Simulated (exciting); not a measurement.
# Electron–core-hole interaction in the Tl L₃ spectrum of TlF, part 2 of 2

How far do the exchange and direct terms reshape the Tl L₃ edge of TlF?

exciting sodium; X-ray absorption, core-level Bethe-Salpeter equation, exchange and statically screened direct term, Tamm-Dancoff, all-electron LAPW+lo LDA.

So far. Step 6 (Exchange alone): Maxima (height): 14.7 eV (0.88). The spectrum is that of the independent-particle run within 1 %. Step 7 (Direct term alone): Maxima (height): 11.2 eV (1.00) and 20.7 eV (0.69). The spectrum is that of the singlet run within 1 %.

### Step 9. Local-field cutoff

Changed against the first singlet run: cutoff of the screened term (bohr⁻¹) from 3 to 4.

Input file input.xml:

```
<input>
  <title>TlF</title>
  <structure speciespath="." autormt="false" epslat="1.0e-5">
    <crystal>
      <basevect>0.0000000000 5.2423310899 5.2423310899</basevect>
      <basevect>5.2423310899 0.0000000000 5.2423310899</basevect>
      <basevect>5.2423310899 5.2423310899 0.0000000000</basevect>
    </crystal>
    <species speciesfile="Tl.xml" rmt="2.300">
      <atom coord="0.0000000000 0.0000000000 0.0000000000"/>
    </species>
    <species speciesfile="F.xml" rmt="2.300">
      <atom coord="0.5000000000 0.5000000000 0.5000000000"/>
    </species>
  </structure>
  <groundstate do="skip" xctype="LDA_PW" ngridk="4 4 4" rgkmax="7" gmaxvr="14" nempty="8" swidth="0.001" maxscl="100" epsengy="1e-5"/>
  <xs xstype="BSE" ngridk="4 4 4" ngridq="4 4 4" vkloff="0.097 0.273 0.493" rgkmax="7" nempty="21" gqmax="4" lmaxapwwf="5" lmaxemat="3" broad="0.10400" tevout="true">
    <energywindow intv="459.795 461.412" points="439"/>
    <screening screentype="full" nempty="39"/>
    <BSE xas="true" xasspecies="1" xasatom="1" xasedge="L3" bsetype="singlet" nstlxas="1 17"/>
    <qpointset>
      <qpoint>0 0 0</qpoint>
    </qpointset>
    <plan>
      <doonly task="xsgeneigvec"/>
      <doonly task="screen"/>
      <doonly task="scrcoulint"/>
    </plan>
  </xs>
</input>
```

Input file input.xml for the exchange start (cutoff and plan only):

```
  gqmax="2"
  <plan>
    <doonly task="exccoulint"/>
  </plan>
```

Input file input.xml for the last start (plan only):

```
  <plan>
    <doonly task="bse"/>
  </plan>
```

Run with:

```console
$ OMP_NUM_THREADS=1 mpirun -n 4 exciting
$ OMP_NUM_THREADS=1 mpirun -n 4 exciting
$ OMP_NUM_THREADS=4 exciting
```

Numbers of over 12 decimals in the logs are rounded to 6 here.

The program printed:

```text
| EXCITING SODIUM started for task xsgeneigvec ( 301)                          =
One-shot GS runs for BSE calculations
One-shot GS runs for k+qmt/2 grids
Info(xsgeneigvec): Generating eigenvectors for Q-point      1
Info(xsgeneigvec): Generation of eigenvectors finished
| EXCITING SODIUM started for task screen ( 430)                               =
Info(screenlauncher): Calculating screening for unshifted q-grid.
Info(screenlauncher): Number of q points:       8
Info(screenlauncher): lowest (partially)  unoccupied state:     14
[...]
Info(setup_bse_block): Setting up RR part of hamiltonian
Info(setup_bse_block): Singlet spin state
Info(bse): Diagonalizing RR Hamiltonian (TDA)
Info(bse): Invoking Lapack routine ZHEEVR
      4352 eigen solutions found in the interval:
         i1=       1 i2=    4352
Info(bse): Writing excition energies and oscillator strengths to text file.
Info(makespectrum_dist): Making spectrum using formula for coupling with time reversed AR basis.
Info(makespectrum_dist): Using formalism for vanishing momentum transfer.
Info(writederived): Writing quantities derived from the macroscopic dielectric function.
Info(bselauncher): Spectrum finished for iqmt=  1
Info(bselauncher): All done for BSE type singlet
```

Elapsed: 11 min, on 4 MPI ranks of Arm Neoverse V1, shared host.

Wall time by task: xsgeneigvec 5.1 s, screen 55 s, scrcoulint 4 min, exccoulint 5.3 min, bse 40 s.

The spectrum is that of the singlet run within 1 %. 

| E (eV) | first run | this run |
| --- | --- | --- |
| -12.0 | 0.03 | 0.03 |
| -11.0 | 0.04 | 0.03 |
| -10.0 | 0.04 | 0.04 |
| -9.0 | 0.04 | 0.04 |
| -8.0 | 0.05 | 0.05 |
| -7.0 | 0.05 | 0.05 |
| -6.0 | 0.06 | 0.06 |
| -5.0 | 0.07 | 0.07 |
| -4.0 | 0.08 | 0.08 |
| -3.0 | 0.10 | 0.10 |
| -2.0 | 0.12 | 0.12 |
| -1.0 | 0.15 | 0.15 |
| 0.0 | 0.19 | 0.19 |
| 1.0 | 0.24 | 0.24 |
| 2.0 | 0.29 | 0.29 |
| 3.0 | 0.34 | 0.34 |
| 4.0 | 0.39 | 0.39 |
| 5.0 | 0.45 | 0.45 |
| 6.0 | 0.54 | 0.53 |
| 7.0 | 0.65 | 0.64 |
| 8.0 | 0.76 | 0.76 |
| 9.0 | 0.87 | 0.87 |
| 10.0 | 0.95 | 0.95 |
| 11.0 | 1.00 | 1.00 |
| 12.0 | 0.98 | 0.98 |
| 13.0 | 0.91 | 0.92 |
| 14.0 | 0.83 | 0.84 |
| 15.0 | 0.75 | 0.75 |
| 16.0 | 0.68 | 0.69 |
| 17.0 | 0.65 | 0.65 |
| 18.0 | 0.64 | 0.64 |
| 19.0 | 0.66 | 0.66 |
| 20.0 | 0.68 | 0.68 |
| 21.0 | 0.69 | 0.69 |

### Step 10. Another input

In this try the input is made faulty on purpose, to show what that does.

input.xml: that of step 9 with these lines changed.

```diff
@@ -16,3 +16,3 @@
   <groundstate do="skip" xctype="LDA_PW" ngridk="4 4 4" rgkmax="7" gmaxvr="14" nempty="8" swidth="0.001" maxscl="100" epsengy="1e-5"/>
-  <xs xstype="BSE" ngridk="4 4 4" ngridq="4 4 4" vkloff="0.097 0.273 0.493" rgkmax="7" nempty="21" gqmax="4" lmaxapwwf="5" lmaxemat="3" broad="0.10400" tevout="true">
+  <xs xstype="BSE" ngridk="2 2 2" ngridq="2 2 2" vkloff="0 0 0" rgkmax="7" nempty="21" gqmax="3" lmaxapwwf="5" lmaxemat="3" broad="0.10400" tevout="true">
     <energywindow intv="459.795 461.412" points="439"/>
@@ -25,2 +25,5 @@
       <doonly task="xsgeneigvec"/>
+      <doonly task="writepmatxs"/>
+      <doonly task="scrgeneigvec"/>
+      <doonly task="scrwritepmat"/>
       <doonly task="screen"/>
```

Input file input.xml for the exchange start (cutoff and plan only):

```
  gqmax="2"
  <plan>
    <doonly task="exccoulint"/>
  </plan>
```

Input file input.xml for the last start (plan only):

```
  <plan>
    <doonly task="bse"/>
  </plan>
```

The program printed:

```text
| EXCITING SODIUM started for task xsgeneigvec ( 301)                          =
One-shot GS runs for BSE calculations
One-shot GS runs for k+qmt/2 grids
Info(xsgeneigvec): Generating eigenvectors for Q-point      1
Info(xsgeneigvec): Generation of eigenvectors finished
| EXCITING SODIUM started for task writepmatxs ( 320)                          =
Info(writepmatxs): Momentum matrix elements finished
| EXCITING SODIUM started for task scrgeneigvec ( 401)                         =
One-shot GS runs for BSE calculations
One-shot GS runs for k+qmt/2 grids
[...]
Info(setup_bse_block): Setting up RR part of hamiltonian
Info(setup_bse_block): Singlet spin state
Info(bse): Diagonalizing RR Hamiltonian (TDA)
Info(bse): Invoking Lapack routine ZHEEVR
       544 eigen solutions found in the interval:
         i1=       1 i2=     544
Info(bse): Writing excition energies and oscillator strengths to text file.
Info(makespectrum_dist): Making spectrum using formula for coupling with time reversed AR basis.
Info(makespectrum_dist): Using formalism for vanishing momentum transfer.
Info(writederived): Writing quantities derived from the macroscopic dielectric function.
Info(bselauncher): Spectrum finished for iqmt=  1
Info(bselauncher): All done for BSE type singlet
```

Run time: 66 s. Hardware: 4 MPI ranks.

The input has a fault: a coarse mesh through the zone centre samples only symmetric points. In all it changes the k mesh from 4×4×4 to 2×2×2 and mesh offset from shifted to 0 0 0. Against the singlet run the r.m.s. difference is 14 %. The highest maximum lies at 10.8 eV (0.91), against 11.2 eV (1.00). The first bright state moves from 1.47 to 6.46 eV. The lowest bare transition of this run lies at 0.00 eV, against 0.35. A coarse mesh samples few band energies, and it inflates the long-range part of the attraction. Symmetric points repeat the same band energies.

| E (eV) | first run | this run |
| --- | --- | --- |
| -12.0 | 0.03 | 0.03 |
| -11.0 | 0.04 | 0.03 |
| -10.0 | 0.04 | 0.03 |
| -9.0 | 0.04 | 0.03 |
| -8.0 | 0.05 | 0.04 |
| -7.0 | 0.05 | 0.04 |
| -6.0 | 0.06 | 0.05 |
| -5.0 | 0.07 | 0.05 |
| -4.0 | 0.08 | 0.06 |
| -3.0 | 0.10 | 0.07 |
| -2.0 | 0.12 | 0.08 |
| -1.0 | 0.15 | 0.10 |
| 0.0 | 0.19 | 0.12 |
| 1.0 | 0.24 | 0.14 |
| 2.0 | 0.29 | 0.18 |
| 3.0 | 0.34 | 0.23 |
| 4.0 | 0.39 | 0.31 |
| 5.0 | 0.45 | 0.42 |
| 6.0 | 0.54 | 0.53 |
| 7.0 | 0.65 | 0.63 |
| 8.0 | 0.76 | 0.70 |
| 9.0 | 0.87 | 0.80 |
| 10.0 | 0.95 | 0.88 |
| 11.0 | 1.00 | 0.91 |
| 12.0 | 0.98 | 0.86 |
| 13.0 | 0.91 | 0.78 |
| 14.0 | 0.83 | 0.68 |
| 15.0 | 0.75 | 0.59 |
| 16.0 | 0.68 | 0.54 |
| 17.0 | 0.65 | 0.53 |
| 18.0 | 0.64 | 0.58 |
| 19.0 | 0.66 | 0.65 |
| 20.0 | 0.68 | 0.69 |
| 21.0 | 0.69 | 0.67 |

### Step 11. The levels of theory side by side

| level | curve passes 0.15 (eV) | highest maximum (eV) | its height |
| --- | --- | --- | --- |
| IP | 1.8 | 14.7 | 0.88 |
| RPA | 1.8 | 14.7 | 0.88 |
| direct only | -1.1 | 11.2 | 1.00 |
| singlet | -1.1 | 11.2 | 1.00 |

| E (eV) | IP | RPA | direct only | singlet |
| --- | --- | --- | --- | --- |
| -12.0 | 0.02 | 0.02 | 0.03 | 0.03 |
| -11.0 | 0.03 | 0.03 | 0.04 | 0.04 |
| -10.0 | 0.03 | 0.03 | 0.04 | 0.04 |
| -9.0 | 0.03 | 0.03 | 0.04 | 0.04 |
| -8.0 | 0.03 | 0.03 | 0.05 | 0.05 |
| -7.0 | 0.04 | 0.04 | 0.05 | 0.05 |
| -6.0 | 0.04 | 0.04 | 0.06 | 0.06 |
| -5.0 | 0.05 | 0.05 | 0.07 | 0.07 |
| -4.0 | 0.05 | 0.05 | 0.08 | 0.08 |
| -3.0 | 0.06 | 0.06 | 0.10 | 0.10 |
| -2.0 | 0.07 | 0.07 | 0.12 | 0.12 |
| -1.0 | 0.09 | 0.09 | 0.15 | 0.15 |
| 0.0 | 0.11 | 0.11 | 0.19 | 0.19 |
| 1.0 | 0.13 | 0.13 | 0.24 | 0.24 |
| 2.0 | 0.16 | 0.16 | 0.29 | 0.29 |
| 3.0 | 0.18 | 0.18 | 0.34 | 0.34 |
| 4.0 | 0.21 | 0.21 | 0.39 | 0.39 |
| 5.0 | 0.25 | 0.25 | 0.45 | 0.45 |
| 6.0 | 0.28 | 0.28 | 0.54 | 0.54 |
| 7.0 | 0.33 | 0.33 | 0.65 | 0.65 |
| 8.0 | 0.40 | 0.40 | 0.76 | 0.76 |
| 9.0 | 0.49 | 0.49 | 0.87 | 0.87 |
| 10.0 | 0.58 | 0.58 | 0.95 | 0.95 |
| 11.0 | 0.68 | 0.68 | 1.00 | 1.00 |
| 12.0 | 0.77 | 0.77 | 0.98 | 0.98 |
| 13.0 | 0.84 | 0.84 | 0.91 | 0.91 |
| 14.0 | 0.87 | 0.87 | 0.83 | 0.83 |
| 15.0 | 0.88 | 0.88 | 0.75 | 0.75 |
| 16.0 | 0.85 | 0.85 | 0.68 | 0.68 |
| 17.0 | 0.80 | 0.80 | 0.65 | 0.65 |
| 18.0 | 0.76 | 0.76 | 0.64 | 0.64 |
| 19.0 | 0.75 | 0.75 | 0.66 | 0.66 |
| 20.0 | 0.77 | 0.77 | 0.68 | 0.68 |
| 21.0 | 0.82 | 0.82 | 0.69 | 0.69 |

### Step 12. Summary of results

| Quantity | Value |
| --- | --- |
| absorber and edge | Tl L₃, atom 1 |
| surroundings | 6 F at 2.77 Å (octahedral, site symmetry m-3m) |
| first bright state | 1.47 eV from the Kohn–Sham onset, on this mesh |
| highest maximum | 11.2 eV |
| cost of the BSE run | 8.8 min on 4 MPI ranks of Arm Neoverse V1, shared host; the last task ran on as many threads |

What this shows: Is a core exciton bound? No bright one: the first bright state (over 5 % of the brightest) lies at 1.47 eV from the Kohn–Sham onset and at 1.12 eV from the lowest bare transition of its own mesh; weaker or dark states reach down to -0.56 eV. Changing the half width (eV) from 2.83 to 8.49 alters the spectrum by 35 % r.m.s. Changing the cutoff of the screened term (bohr⁻¹) from 3 to 4 alters the spectrum by 1 % r.m.s. Exchange alone changes the independent-particle spectrum by 0.0 % r.m.s. Leaving exchange out of the full kernel changes the spectrum by 0.0 % r.m.s. Binding energies aren't converged on 64 k points, and fine structure above the first lines is partly noise of the mesh. The kernel cutoff is low for a compact core orbital, so the effect of exchange is a lower bound. The zero comes from the unshifted 4×4×4 ground-state mesh; it is exact only where the band minimum lies on that mesh. The conduction states carry no spin here, so the exchange coupling to the spinor core hole is only partly held. This core level is treated alone, with no coupling to its spin–orbit partner. The Kohn–Sham onset, 12524 eV, is no photon energy (tabulated edge of the element: 12658 eV): the scale needs a rigid shift. No quasiparticle correction widens the gap or stretches the bands. Vibrations and energy-dependent lifetimes are left out. The structure is a Materials Project entry, computed there, and may be a hypothetical form.

[Banner, clock and machine lines of the logs are left out without a mark of their own.]

[Logs are printed without paths, hosts, clocks, repeated set-up lines and the standing remarks that a program may print on its own settings, such as how far it seeks lower states.]

[Hosts, paths, dates, database ids (printed as entryN), source tags and the programs' standing remarks are cut or masked in the printed files.]
